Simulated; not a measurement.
## TaC (Fm-3m): energy less the reference against strain, fitted and tested on a withheld row

The database entry behind the starting cell differs from later determinations by our own check (0.1 to 0.3 % short, probably kX units), so it need not match the best structure at ambient conditions.

System: TaC (Fm-3m), 1 C and 1 Ta in the cell. From the study “TaC (Fm-3m): modes against biaxial strain in the (001) plane”.

Method: DFT PBEsol, scalar-relativistic, plane waves, PAW; PAW set soft_1. Settings shared by all rows: cutoff 420 eV, 16×16×16 k-mesh. Spin-orbit coupling is left out, which can matter for the heavy elements here. The runs are without spin polarisation, although the cell has an odd electron count. The PAW files were made for PBE; the program adapts parts of them to the functional of the run, but their partial waves stay those of PBE, an approximation that was not tested in this session. Only the zone centre was solved, so an instability at another wavevector cannot show here.

Stress is positive in compression; energies are extrapolated to zero smearing, and E0 is that at rest; the edges not held and the atoms are relaxed in each cell; all runs use 16×16×16 k points and Methfessel-Paxton smearing of 0.2 eV.

Results; the value marked ? is withheld:

```
strain (%)  energy less the reference (meV/atom)
        -4                                 112.4
        -3                                  61.8
        -2                                  26.7
        -1                                   6.5
         0                                   0.0
         1                                   6.0
         2                                  23.1
         3                                  49.7
         4                                     ?
```

Choose a law, fit it, and give the withheld energy less the reference (strain = 4 %).

**Law.** Counted from rest, the energy starts with the square of the strain, and a cubic term holds the first anharmonic part. In symbols, E = c2 x² + c3 x³, x in %, with energy less the reference in meV/atom.

**Fit.** Least squares on 7 rows gives c2 = 6.1808 and c3 = -0.21471.

```
strain (%)  computed     fit  computed − fit
        -4     112.4  112.63           -0.23
        -3      61.8   61.42            0.38
        -2      26.7   26.44            0.26
        -1       6.5    6.40            0.10
         1       6.0    5.97            0.03
         2      23.1   23.01            0.09
         3      49.7   49.83           -0.13
```

The cubic term is negative, so stretching costs less than compression of the same size.

**Prediction.** At strain = 4 % the law predicts 85.15 meV/atom. The computed value is 84.2 meV/atom, 0.95 below the prediction. The row lies beyond the fitted rows, so this is an extrapolation. The miss is 4.6 times the rms residual of the fit, 0.21.

Wall times in the study that this comes from, which may hold more runs than are used here (PBEsol, TaC, 2 atoms, k-mesh 16×16×16, cutoff 420 eV), all on 4 threads of Arm Neoverse V1, shared host:

| run | runs | wall time |
| --- | --- | --- |
| cell relaxation | 10 | 3.4 to 10 s each |
| DFPT phonons | 9 | 9.6 to 24 s each |

[Logs are printed without paths, hosts, clocks, repeated set-up lines and the standing remarks that a program may print on its own settings, such as how far it seeks lower states.]

[Hosts, paths, dates, database ids (printed as entryN), source tags and the programs' standing remarks are cut or masked in the printed files.]
